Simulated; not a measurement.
# N_O in ZrO2 (P2_1/c), charge +1, part 2 of 2

Aim: the structure, spin and electronic states of N_O in ZrO2 (P2_1/c) with charge +1. The model is a cell of 96 host atoms with 1 O taken out and 1 N put in.

Plane-wave PAW DFT, r2SCAN; relaxation and single points of a defect supercell at fixed charge in a uniform background.

So far: Starting point; Relaxation, r2SCAN.

**3. Single point on the relaxed structure**

Level of this step: plane-wave PAW DFT, r2SCAN; single point of a charged defect supercell on the structure relaxed with r2SCAN; PAW set soft_1.

Defect states can disperse in a cell of this size, so the energy is taken again at a 2×2×2 shifted mesh, on the relaxed structure. This run also reports how far each state near the gap is spread, and the spin density at the nuclei.

The sampling is now a 2×2×2 shifted mesh.

qp1_M2.point/input.yaml reads:

```yaml
crystal:
  checkpoint: "../qp1_M2.relax.run"
  host: checkpoint
total_charge: 1
basis:
  ecutwfc: 500
  xc_grid: 2
hamiltonian:
  xc: r2scan
  pseudopotentials: { kind: paw, paw: { folder: soft_1 } }
kpoints:
  mp_grid: { grid: [2, 2, 2], shift: [0.5, 0.5, 0.5] }
magnetization:
  spin_polarized: true
  initial_magnetization: 2
  spin_locking: { lock_magnetization: hard }
scf:
  occupations: { method: fermi_dirac, width: 0.01 }
  max_iter: 80
output:
  forces: true
  eigenvalues: true
  charged_corrections:
    epsilon: [[5.41, 0.0, 0.17], [0.0, 5.46, 0.0], [0.17, 0.0, 5.06]]
    static_epsilon: [[24.57, 0.0, 1.56], [0.0, 22.75, 0.0], [1.56, 0.0, 17.9]]
    defect_position: [0.465398, 0.416844, 0.577988]
  eigenstates: { localisation: true }
  populations: true
  efg: {}
checkpoint:
  read: "../qp1_M2.relax.run"
  write: "../qp1_M2.point.run"
  compress: false
  write_wavefunctions: false
  write_every: 100000
```

Started as:

```console
$ dft run input.yaml --threads 8 --pin off --max-ram 15073MiB --backend cpu --events-out ev --progress --plain --runs-dir out
```

Numbers of over 12 decimals in the logs are rounded to 6 here.

What it wrote:

```text
[...]
crystal.checkpoint: the structure is that of <dir>, a `relax` run, at its step 9: its result, under r2scan at a charge of 1 e; 96 atoms read, 0 with a starting moment; crystal.structure_sha256 for this input is
Zr: output.efg is read without spin–orbit coupling, which moves field gradients at and beside such atoms by some per cent and up to a factor of two; PAW files take it under magnetization.noncollinear and magnetization.spin_orbit
[...]
Crystal: 96 atoms, lattice volume = 1132.759 Å³
Basis set: ecut = 500 eV, 28759 PW (Γ), exchange–correlation on 160×160×160 points (8 copies of the dense FFT grid, shifted against one another)
Bands: 480, of which v1, the nominal top of the filled ones, is band 383 counted from 1 (382 counted from 0)
Symmetry: 1 space group operations
[...]
k-points: 4 of 8 (time reversal used)
[...]
Stability of the state it starts from, as read at its close in the collinear treatment: not read, because the mixer in use, unlike msr1, does not test its closes by its own steps (another_mixer); its run was given moments
Starting moments: Σ|m| = 2 μB on 96 of 96 sites; this step starts from the density that it was given
[...]
SCF iter   5: F=-170648.472927 eV  HF=-170648.472927 eV  |F-HF|=5.47e-9  |Δ(HF+E_count)|=   1.49e-7  Δρ=1.42e-6 (↑1.42e-6 ↓1.28e-6)  dr2=5.37e-8  dr2_τ=8.36e-10  dr2_m=1.24e-9  M=2.000 μB ∫|m|=2.223 μB  ethr=1.31e-11  ⟨swp⟩=2.4  Hψ=12134  notcnv=0
SCF 1 converged in 5 iterations: F = -170648.472927 eV  dr2 = 5.37e-8
[...]
this state was not tested for a lower state beside it, because the mixer in use, unlike msr1, does not test its closes by its own steps (another_mixer; see scf.mixing.algorithm and scf.lower_state_search)
SCF converged after 5 iterations
Magnetization: 2.0000 μB (384.0000 up, 382.0000 down)
Absolute magnetization: 2.2250 μB (∫|ρ↑−ρ↓|, with the PAW one-centre terms)
[...]
Per-site moments (μB) at R_I (Å): [(0.00613657, 0.846175), (0.000683026, 0.847580), (0.00059644, 0.845686), [... 93 left out ...]
Free energy (F): -170648.472927 eV
[...]
Internal energy: -170648.472927 eV  (E = F + TS)
E sigma→0 (E₀):  -170648.472927 eV
Fermi energy:    10.793234 (↑ 12.111712, ↓ 10.790114) eV
[...]
--- Forces (eV/Å), atoms counted from 1 ---
  atom   1  Zr     0.00313862    -0.00668418     0.00161013
  atom   2  Zr    -0.00276018     0.00681626     0.00294399
  [... 7 atoms left out ...]
  atom  10  O      0.00336471     0.00316746     0.00229652
  atom  11  O      0.00104452    -0.00435331    -0.00002320
  [... 2 atoms left out ...]
  atom  14  Zr    -0.00782906     0.00240952    -0.00007684
  [... 8 atoms left out ...]
  atom  23  O     -0.00370299    -0.00271788     0.00514955
  atom  24  N     -0.01059401    -0.00661807     0.00021415
  [... 41 atoms left out ...]
  atom  66  O      0.00540912     0.00012670    -0.00329841
  [... 10 atoms left out ...]
  atom  77  O      0.00438360     0.00643442    -0.00415987
  [... 10 atoms left out ...]
  atom  88  Zr     0.01240658     0.00958860    -0.00274976
  [... 1 atom left out ...]
  atom  90  O     -0.00408719     0.00108057    -0.00083877
  [... 6 atoms left out ...]
  max |Σ_I F_I| component: 6.30e-3 eV/Å
--- PAW observables at the nuclei: V_zz in 10²¹ V/m², potentials from the cell's mean, atoms counted from 1 ---
  atom   1  Zr V_zz =   +10.845803   η = 0.7851   by run symmetry: allowed
            electrostatic potential = -5924.425632 V   contact ρ = 508398.301145 e/Å³   contact ρ_s (e/Å³): all electrons +0.175649, valence +0.171292
  [... 16 lines on atoms farther from the defect left out ...]
  atom  10  O  V_zz =    -0.675971   η = 0.9956   by run symmetry: allowed
[...]
atom  11  O  V_zz =    -1.842534   η = 0.8930   by run symmetry: allowed
[...]
atom  14  Zr V_zz =    +4.437140   η = 0.9320   by run symmetry: allowed
[...]
atom  23  O  V_zz =    +1.728541   η = 0.9024   by run symmetry: allowed
[...]
atom  24  N  V_zz =   -12.133706   η = 0.0143   by run symmetry: allowed
[...]
atom  66  O  V_zz =    +1.276418   η = 0.9899   by run symmetry: allowed
[...]
atom  77  O  V_zz =    -2.084912   η = 0.6126   by run symmetry: allowed
[...]
atom  88  Zr V_zz =    -3.894060   η = 0.7957   by run symmetry: allowed
[...]
atom  90  O  V_zz =    +1.366932   η = 0.4009   by run symmetry: allowed
[...]
F Makov-Payne    = n/a  (the rows are of the electrons' constant alone; dft place-levels tells what screens the charge)
[...]
--- Band table (eV; the first three rows and the last of 8) ---
[...]
[... further k-points left out ...]
--- Löwdin populations: 96 sites ---
  site symbol       q [e]    m [muB]
     0     Zr     10.4585     0.0104
     1     Zr     10.4344     0.0012
  [... 7 atoms left out ...]
     9      O      6.7462     0.0413
    10      O      6.7028     0.0325
  [... 2 atoms left out ...]
    13     Zr     10.4927    -0.0425
  [... 8 atoms left out ...]
    22      O      6.6827     0.1027
    23      N      5.3565     1.6481
  [... 41 atoms left out ...]
    65      O      6.6952     0.0657
  [... 10 atoms left out ...]
    76      O      6.7012     0.0449
  [... 10 atoms left out ...]
    87     Zr     10.5172    -0.0399
  [... 1 atom left out ...]
    89      O      6.6939     0.0393
  [... 6 atoms left out ...]
  spilling = 0.004110 (of n_electrons = 766.000000)
```

Elapsed: 4.9 min, on 8 threads of Arm Neoverse V2, shared host; peak memory 11 GiB; 37 min of CPU time.

Under r2SCAN at a 2×2×2 shifted mesh the largest force component on this structure is 0.01 eV/Å.

States next to the filling edge at the first k-point, on the run's own zero (eigenstates.tsv). The participation number counts the atoms that a state is spread over, of 96; bands count from 0.

```csv
spin,band,energy (eV),occupation,participation,largest share on,share
down,376,9.609,1.00,46.1,O11,0.04
down,377,9.654,1.00,56.8,O17,0.04
down,378,9.714,1.00,39.6,O47,0.05
down,379,9.804,1.00,22.0,N24,0.15
down,380,9.896,1.00,35.7,N24,0.08
down,381,9.931,1.00,33.8,N24,0.06
down,382,11.646,0.00,2.7,N24,0.60
down,383,11.978,0.00,2.4,N24,0.64
down,384,14.314,0.00,62.2,Zr40,0.03
down,385,14.424,0.00,64.1,Zr49,0.03
down,386,14.528,0.00,63.1,Zr87,0.03
up,378,9.588,1.00,46.6,O66,0.05
up,379,9.613,1.00,48.5,O30,0.04
up,380,9.688,1.00,63.4,O18,0.03
up,381,9.729,1.00,43.4,O66,0.04
up,382,9.902,1.00,35.4,O12,0.05
up,383,9.927,1.00,37.6,O17,0.04
up,384,14.307,0.00,61.3,Zr40,0.03
up,385,14.418,0.00,63.3,Zr49,0.03
up,386,14.519,0.00,63.7,Zr1,0.03
up,387,14.624,0.00,51.5,Zr3,0.04
up,388,14.656,0.00,45.4,Zr75,0.05
```

Under r2SCAN at the first k-point of a 2×2×2 shifted mesh, the highest filled state is spin down, spread over 34 of 96 atoms, and the lowest empty one, 1.72 eV above it, is spin down, spread over 3 of 96 atoms.

Valence electrons by atom (Löwdin), nearest atoms first, with the excess over far atoms of the same element, which can also hold differences between inequivalent host sites (the log counts sites from 0):

```csv
atom,distance from the centre (Å),electrons,excess
N24,0.24,5.357,-
Zr14,2.23,10.493,0.056
Zr88,2.24,10.517,0.081
Zr1,2.26,10.459,0.022
O10,2.46,6.746,0.028
O77,2.55,6.701,-0.017
O11,2.74,6.703,-0.016
O23,2.76,6.683,-0.036
```

The largest moments in the atoms' spheres: N24 1.32, O23 0.10, O66 0.06, O77 0.04, O10 0.04, O90 0.04 μB.

Isotropic hyperfine couplings from the contact spin densities (Fermi contact term with core polarisation, no dipolar part), the largest:

```csv
atom,isotope,distance from the centre (Å),contact spin density (e/Å³),A (MHz)
N24,14N,0.24,1.21,29.0
Zr14,91Zr,2.23,-0.428,13.2
O23,17O,2.76,0.254,-11.4
Zr88,91Zr,2.24,-0.354,11.0
O66,17O,2.82,0.188,-8.4
Zr1,91Zr,2.26,0.176,-5.4
O11,17O,2.74,0.108,-4.9
O90,17O,2.81,0.107,-4.8
O10,17O,2.46,0.0919,-4.1
O77,17O,2.55,0.0918,-4.1
```

From the caveats of place-levels on the r2SCAN run of this state at a 2×2×2 shifted mesh, each cut to its opening words:

- charge +1 (2 μB): flagged: stability check not made

**4. Outcome**

```yaml
charge: +1
total_moment: 2.00 μB, locked in the input
energy_gained_in_the_first_finished_relaxation_of_this_state_as_set_up: 2.81 eV, from the randomly displaced start
largest_displacement_from_the_ideal_sites: 0.24 Å
neighbours_of_n24: Zr 2.18, Zr 2.18, Zr 2.49, O 2.58, O 2.63, O 2.66, O 2.69 Å
correction_by_place_levels_image_charge_and_alignment_r2scan: 0.08 eV
move_of_n24_off_its_site: 0.24 Å
highest_filled_state_at_the_first_k_point: spin down, spread over 34 of 96 atoms
lowest_empty_state_at_the_first_k_point: 1.72 eV above it, spin down, spread over 3 of 96 atoms
largest_moment_in_an_atom_s_sphere: 1.32 μB on N24
largest_contact_hyperfine_coupling: 29 MHz (14N, N24)
```

In words: At charge +1 the cell relaxes by 2.81 eV from its start (a figure that depends in part on that start) in its first finished relaxation; after the last one (r2SCAN) atoms stand up to 0.24 Å from the ideal sites; at the first k-point the highest filled state is spread over 34 of 96 atoms and the lowest empty one lies 1.72 eV above it. place-levels (r2SCAN) holds charge +1 at 2 μB (lowest) and 0 μB (0.97 eV over the lowest), and puts (+1/0) at 0.79 eV above the valence top, with a gap of 4.16 eV. The energy fell by 2.811 eV from the randomly displaced start; against the sites as typed, N24 ends farthest off, by 0.24 Å, once the mean shift is taken out. Against a neutral run at the same places, place-levels reads the difference in charge as narrow (1.12 Å where it is widest against the cell, wide from 1.82 Å); the carrier so read can be that of either run. What this leaves open: r2SCAN makes the gap too small and tends to spread out bound carriers.

[Logs are printed without paths, hosts, clocks, repeated set-up lines and the standing remarks that a program may print on its own settings, such as how far it seeks lower states.]

[Hosts, paths, dates, database ids (printed as entryN), source tags and the programs' standing remarks are cut or masked in the printed files.]

[A defect's name tells the site on which it was built; relaxed atoms can leave that site.]

[For some hosts the program warned that the k-mesh of the response run may be too coarse for force constants and the static dielectric constant; such warnings are not shown here.]
